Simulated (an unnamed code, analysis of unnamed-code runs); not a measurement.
# Charge state 0 of Tl_Na in NaCl (Fm-3m), part 2 of 2

Aim: the structure, spin and electronic states of Tl_Na in NaCl (Fm-3m) with charge 0. The model is a cell of 64 host atoms with 1 Na taken out and 1 Tl put in.

unnamed code; plane-wave PAW DFT, PBEsol; relaxation and single points of a defect supercell.

So far: The starting structure; Geometry, PBEsol.

## 3. Single point on the relaxed structure

Level of this step: plane-wave PAW DFT, PBEsol; single point of a neutral defect supercell on the structure relaxed with PBEsol (unnamed code).

This run also reports how far each state near the gap is spread.

File q0.point/input.yaml:

```yaml
crystal:
  checkpoint: "../q0.relax_smeared.run"
  host: checkpoint
basis:
  ecutwfc: 420
  xc_grid: 2
hamiltonian:
  xc: pbesol
kpoints:
  mp_grid: { grid: [1, 1, 1] }
scf:
  occupations: { method: fermi_dirac, width: 0.01 }
  max_iter: 100
output:
  forces: true
  eigenvalues: true
  charged_corrections:
    epsilon: 2.57
    static_epsilon: 6.01
    defect_position: [0.5, 0.5, 0.5]
  eigenstates: { localisation: true }
  populations: true
  band_densities: [{ bands: [v1, v1] }, { bands: [c1, c1] }]
  write_density: true
  write_potential: true
  volumetric_format: npy
checkpoint:
  read: "../q0.relax_smeared.run"
  write: "../q0.point.run"
  compress: false
  write_wavefunctions: false
  write_every: 100000
```

The run is started by

```console
$ dft run input.yaml --threads 4 --pin off --max-ram 14131MiB --backend cpu --events-out ev --progress --plain --runs-dir out
```

Numbers of over 12 decimals in the logs are rounded to 6 here.

The program printed:

```text
[...]
crystal.checkpoint: the structure is that of <dir>, a `relax` run, at its step 4: its result, under pbesol at a charge of 0 e; 64 atoms read, 0 with a starting moment; crystal.structure_sha256 for this input is
[...]
Crystal: 64 atoms, lattice volume = 1404.928 Å³
Basis set: ecut = 420 eV, 27609 PW (Γ), exchange–correlation on 150×150×150 points (8 copies of the dense FFT grid, shifted against one another)
Bands: 322, of which v1, the nominal top of the filled ones, is band 258 counted from 1 (257 counted from 0)
Symmetry: 1 space group operations
[...]
k-points: 1
[...]
Stability of the state it starts from, as read at its close in the unpolarized treatment: not read negative (Ritz values of 1 − χ₀K, real part plus size of imaginary part, from 1.1 to 1.4, by its mixing steps under no symmetry)
[...]
SCF iter   1: F=—  HF=-91106.770385 eV  |F-HF|=—  |Δ(HF+E_count)|=         —  Δρ=1.55e-6  dr2=3.13e-8  ethr=1.92e-11  ⟨swp⟩=4.0  Hψ=794  notcnv=0
[...]
SCF iter   2: F=-91106.770385 eV  HF=-91106.770385 eV  |F-HF|=3.93e-10  |Δ(HF+E_count)|=   8.38e-9  Δρ=5.48e-7  dr2=5.70e-9  ethr=6.07e-12  ⟨swp⟩=6.0  Hψ=1460  notcnv=0
SCF 1 converged in 2 iterations: F = -91106.770385 eV  dr2 = 5.70e-9
[...]
SCF converged after 2 iterations
Free energy (F): -91106.770385 eV
[...]
Internal energy: -91106.770385 eV  (E = F + TS)
E sigma→0 (E₀):  -91106.770385 eV
Fermi energy:    4.548359 eV
[...]
--- Forces (eV/Å), atoms counted from 1 ---
  atom   1  Na    -0.00030099    -0.00022845    -0.00028994
  atom   2  Na    -0.00033925     0.00009953    -0.00047427
  [... 9 atoms left out ...]
  atom  12  Na     0.00029063     0.00039671     0.00012961
  [... 6 atoms left out ...]
  atom  19  Na     0.00057836     0.00052016     0.00024148
  [... 11 atoms left out ...]
  atom  31  Cl    -0.00038826     0.00010313     0.00046133
  [... 2 atoms left out ...]
  atom  34  Na     0.00031237     0.00021404     0.00047838
  [... 11 atoms left out ...]
  atom  46  Cl    -0.00001251    -0.00074308    -0.00000120
  [... 6 atoms left out ...]
  atom  53  Cl     0.00044654    -0.00016003    -0.00035066
  [... 3 atoms left out ...]
  atom  57  Tl    -0.00022323    -0.00018366     0.00067159
  [... 3 atoms left out ...]
  atom  61  Cl    -0.00014409     0.00016029     0.00073287
  atom  62  Cl     0.00027451     0.00019996     0.00028641
  atom  63  Cl     0.00074901     0.00027599     0.00027268
  [... 1 atom left out ...]
  max |Σ_I F_I| component: 1.35e-5 eV/Å
--- Band table (eV) ---
[...]
--- Löwdin populations: 64 sites ---
  site symbol       q [e]
     0     Na      8.3102
     1     Na      8.3081
  [... 9 atoms left out ...]
    11     Na      8.3053
  [... 6 atoms left out ...]
    18     Na      8.3053
  [... 11 atoms left out ...]
    30     Cl      7.5607
  [... 2 atoms left out ...]
    33     Na      8.3053
  [... 11 atoms left out ...]
    45     Cl      7.5606
  [... 6 atoms left out ...]
    52     Cl      7.5606
  [... 3 atoms left out ...]
    56     Tl     12.8701
  [... 3 atoms left out ...]
    60     Cl      7.5607
    61     Cl      7.5607
    62     Cl      7.5606
  [... 1 atom left out ...]
  spilling = 0.002444 (of n_electrons = 516.000000)
--- Band densities, each state counted as filled ---
  window                                       electrons  max residual (eV)  cut levels
  bands: [v1, v1]                               2.000000             2.7e-9           0
  bands: [c1, c1]                               2.000000             1.7e-5           0
```

Elapsed: 8.7 s, on 4 threads of Arm Neoverse V1, shared host; peak memory 1.5 GiB; 32 s of CPU time.

States next to the filling edge at the first k-point, on the run's own zero (eigenstates.tsv). The participation number counts the atoms that a state is spread over, of 64; bands count from 0.

```
spin  band  energy (eV)  occupation  participation  largest share on  share
both   252        1.134        2.00           12.0              Cl39   0.15
both   253        1.138        2.00           13.7              Cl23   0.08
both   254        1.382        2.00           33.7              Cl13   0.04
both   255        1.382        2.00           33.5              Cl22   0.04
both   256        1.382        2.00           33.7              Cl39   0.04
both   257        2.548        2.00            6.1              Tl57   0.33
both   258        6.549        0.00           60.5               Na2   0.02
both   259        7.510        0.00            7.0              Tl57   0.34
both   260        7.511        0.00            6.8              Tl57   0.34
both   261        7.511        0.00            7.0              Tl57   0.34
both   262        8.458        0.00           55.0               Cl8   0.03
```

Under PBEsol at the zone centre alone, the highest filled state is spread over 6 of 64 atoms, and the lowest empty one, 4.00 eV above it, is spread over 61 of 64 atoms.

Löwdin populations of the atoms near the centre, and their excess over far atoms of the same element, which can also hold differences between inequivalent host sites (the log counts sites from 0):

```
atom  distance from the centre (Å)  electrons  excess
Tl57                          0.00     12.870       -
Cl46                          2.97      7.561  -0.090
Cl31                          2.97      7.561  -0.090
Cl53                          2.98      7.561  -0.091
Cl61                          2.98      7.561  -0.090
Cl63                          2.98      7.561  -0.091
Cl62                          2.98      7.561  -0.090
Na12                          3.99      8.305  -0.004
```

Smooth density of the highest filled band in the ac plane at fractional y = 0.500, through the centre, with atoms of Na and Cl and Tl within 0.45 Å of it.

Ten even steps from '_' (-0.18 Å⁻³) to '@' (0.12 Å⁻³), each cell a mean:
```
++++++++++****++++****++++++++++**++++++++++****++****++++++++++
++++++++++++++++++++++++++************++++++++++++++++++++++++++
++++++++++++++++++++++++****************++++++++++++++++++++++++
**++++++++++++++++++++++******##%%##****++++++++++++++++++++++**
****++++++++++++++++++++++****%%@@##****++++++++++++++++++++++**
++++++++++++++++++++++++++**************++++++++++++++++++++++++
****++++++++++++++++++++****##@@@@%%****++++++++++++++++++++****
****++++++++++++++++++++++******##******++++++++++++++++++++++**
++++++++++++++++++++++++++**************++++++++++++++++++++++++
++++++********++******++****##########****++****************++++
++++******##****####**++**##%%####%%%%##******##****##********++
**++****##%%@@**%%@@##****%%##::__++%%##****%%@@**%%@@##********
**++******##%%**%%%%******%%%%++--**%%##****##@@**##%%##******++
++++******************++**##%%%%%%%%##************************++
++++++********++****++++******************++****++++******++++++
++++++++++++++++++++++++++++**********++++++++++++++++++++++++++
****++++++++++++++++++++++****%%%%##****++++++++++++++++++++++**
****++++++++++++++++++++****##%%%%%%****++++++++++++++++++++++**
**++++++++++++++++++++++++******##****++++++++++++++++++++++++**
****++++++++++++++++++++******%%@@##****++++++++++++++++++++++**
++++++++++++++++++++++++******####******++++++++++++++++++++++++
++++++++++++++++++++++++++**************++++++++++++++++++++++++
++++++++++++++++++**++++++++**********++++++****++++++++++++++++
++++++++++******++****++++++++****++++++++++****++******++++++++
```
Columns run along a (11.2 Å), rows up along c (11.2 Å). Atoms in or near the plane, at fractional coordinates: Na at (0.00, 0.00), Na at (0.25, 0.25), Cl at (0.00, 0.25), Cl at (0.25, 0.00), Na at (0.00, 0.50), Na at (0.25, 0.75), Cl at (0.00, 0.75), Cl at (0.23, 0.50), Na at (0.50, 0.00), Na at (0.75, 0.25), Cl at (0.50, 0.23), Cl at (0.75, 0.00), Tl at (0.50, 0.50), Na at (0.75, 0.75) and more.

Smooth density of the lowest empty band in the ac plane at fractional y = 0.500, through the centre, with atoms of Na and Cl and Tl within 0.45 Å of it.

Ten even steps from '_' (-0.50 × 1e-2 Å⁻³) to '@' (1.20 × 1e-2 Å⁻³), each cell a mean:
```
==----------++**++==------------------------==++++**==----------
--------------------------------::--------------==--------------
----------------------------------::----------------------------
------------------------------++**==----------------------------
**++------------------------==%%@@**--------------------------++
==++==--------==++------------==--==----------==++----------++++
++++------------==------------------------------==----------==++
----------------------------::----::----------------------------
----------------------------::------::--------------------------
------------------------::------==------------------------------
------------++==----::::----====--====----::::----====--::------
----::::--**@@++----------====..__::==------------##@@==--::----
------::--++%%==----::----====::..--==----::------**##==--------
----------------------::----========----::----------------------
--------------------------------------::------------------------
----------------------------::----::::--------------------------
==--------------------------::--------------------------------==
==++----------==++----------------------------==++----------==++
****----------====----------==++**++------------==----------==**
==--------------------------==##@@**--------------------------==
--------------------------------==------------------------------
------------------------------::::------------------------------
------------==++====--------------------------==++==------------
==----------****==++------------------------==++==**++--------==
```
Columns run along a (11.2 Å), rows up along c (11.2 Å). Atoms in or near the plane, at fractional coordinates: Na at (0.00, 0.00), Na at (0.25, 0.25), Cl at (0.00, 0.25), Cl at (0.25, 0.00), Na at (0.00, 0.50), Na at (0.25, 0.75), Cl at (0.00, 0.75), Cl at (0.23, 0.50), Na at (0.50, 0.00), Na at (0.75, 0.25), Cl at (0.50, 0.23), Cl at (0.75, 0.00), Tl at (0.50, 0.50), Na at (0.75, 0.75) and more.

Valence density in the ac plane at fractional y = 0.500, through the centre, with atoms of Na and Cl and Tl within 0.45 Å of it. It is the smooth field of the valence electrons, not physical close to the nuclei.

Ten steps, logarithmic in the rise over the least value, from '0' (0 e/Å³) to '9' (17 e/Å³), each cell a mean:
```
86201344453200488620124445420048
32000134432100123200012443210012
00000011110000011100001111000000
32100000100001233321000010000122
44310025641012454432002564100234
24420159973013442442015998301344
45420048862012445431004787201244
43210002310001233210000231000123
11000000000000111100000000000011
00000122211001233210001222110000
64101344442112456531113444421025
98312453443113678752124534431159
86202354443113577642123544431148
32001234431001345421012344310012
00000011110000112110000111100000
22100000000000112110000000000012
44310025631001344321002564100234
34420159973013444542015898301344
45420148962013443442004897301344
43210013320002344431001232000134
11000000000000122210000000000011
10000112221000011000001222100000
64101234443100256410023444310025
98301344354201599830134424420159
```
Columns run along a (11.2 Å), rows up along c (11.2 Å). Atoms in or near the plane, at fractional coordinates: Na at (0.00, 0.00), Na at (0.25, 0.25), Cl at (0.00, 0.25), Cl at (0.25, 0.00), Na at (0.00, 0.50), Na at (0.25, 0.75), Cl at (0.00, 0.75), Cl at (0.23, 0.50), Na at (0.50, 0.00), Na at (0.75, 0.25), Cl at (0.50, 0.23), Cl at (0.75, 0.00), Tl at (0.50, 0.50), Na at (0.75, 0.75) and more.

From the caveats of place-levels on the PBEsol run of this state at the zone centre alone, each cut to its opening words:

- charge 0: its only k-point is the zone centre, where a defect's energies can be off by tenths of an eV or more

## 4. Results

```
charge                                                                 : 0
total moment                                                           : none, the run has no spin polarisation
energy gained in the first finished relaxation of this state as set up : 0.71 eV, from the randomly displaced start
largest displacement from the ideal sites                              : 0.18 Å
neighbours of Tl57                                                     : Cl 2.98, Cl 2.98, Cl 2.98, Cl 2.98, Cl 2.98, Cl 2.98 Å
move of Tl57 off its site                                              : 0.00 Å
highest filled state at the first k-point                              : spread over 6 of 64 atoms
lowest empty state at the first k-point                                : 4.00 eV above it, spread over 61 of 64 atoms
```

What this shows: At charge 0 the cell relaxes by 0.71 eV from its start (a figure that depends in part on that start) in its first finished relaxation; after the last one (PBEsol) atoms stand up to 0.18 Å from the ideal sites; at the first k-point the highest filled state is spread over 6 of 64 atoms and the lowest empty one lies 4.00 eV above it. place-levels (PBEsol) holds charge 0 at 0 μB, and puts (+1/0) at 1.04 eV above the valence top, with a gap of 5.01 eV. The energy fell by 0.707 eV from the randomly displaced start; against the sites as typed, Cl53 ends farthest off, by 0.18 Å, once the mean shift is taken out. Keep in mind: sampling at the zone centre alone can move energies of charged and open-shell states by tenths of an eV or more in cells of this size; PBEsol makes the gap too small and tends to spread out bound carriers; spin–orbit coupling, which can matter with heavy atoms, is left out.

[Logs are printed without paths, hosts, clocks, repeated set-up lines and the standing remarks that a program may print on its own settings, such as how far it seeks lower states.]

[Hosts, paths, dates, database ids (printed as entryN), source tags and the programs' standing remarks are cut or masked in the printed files.]

[A defect's name tells the site on which it was built; relaxed atoms can leave that site.]

[For some hosts the program warned that the k-mesh of the response run may be too coarse for force constants and the static dielectric constant; such warnings are not shown here.]
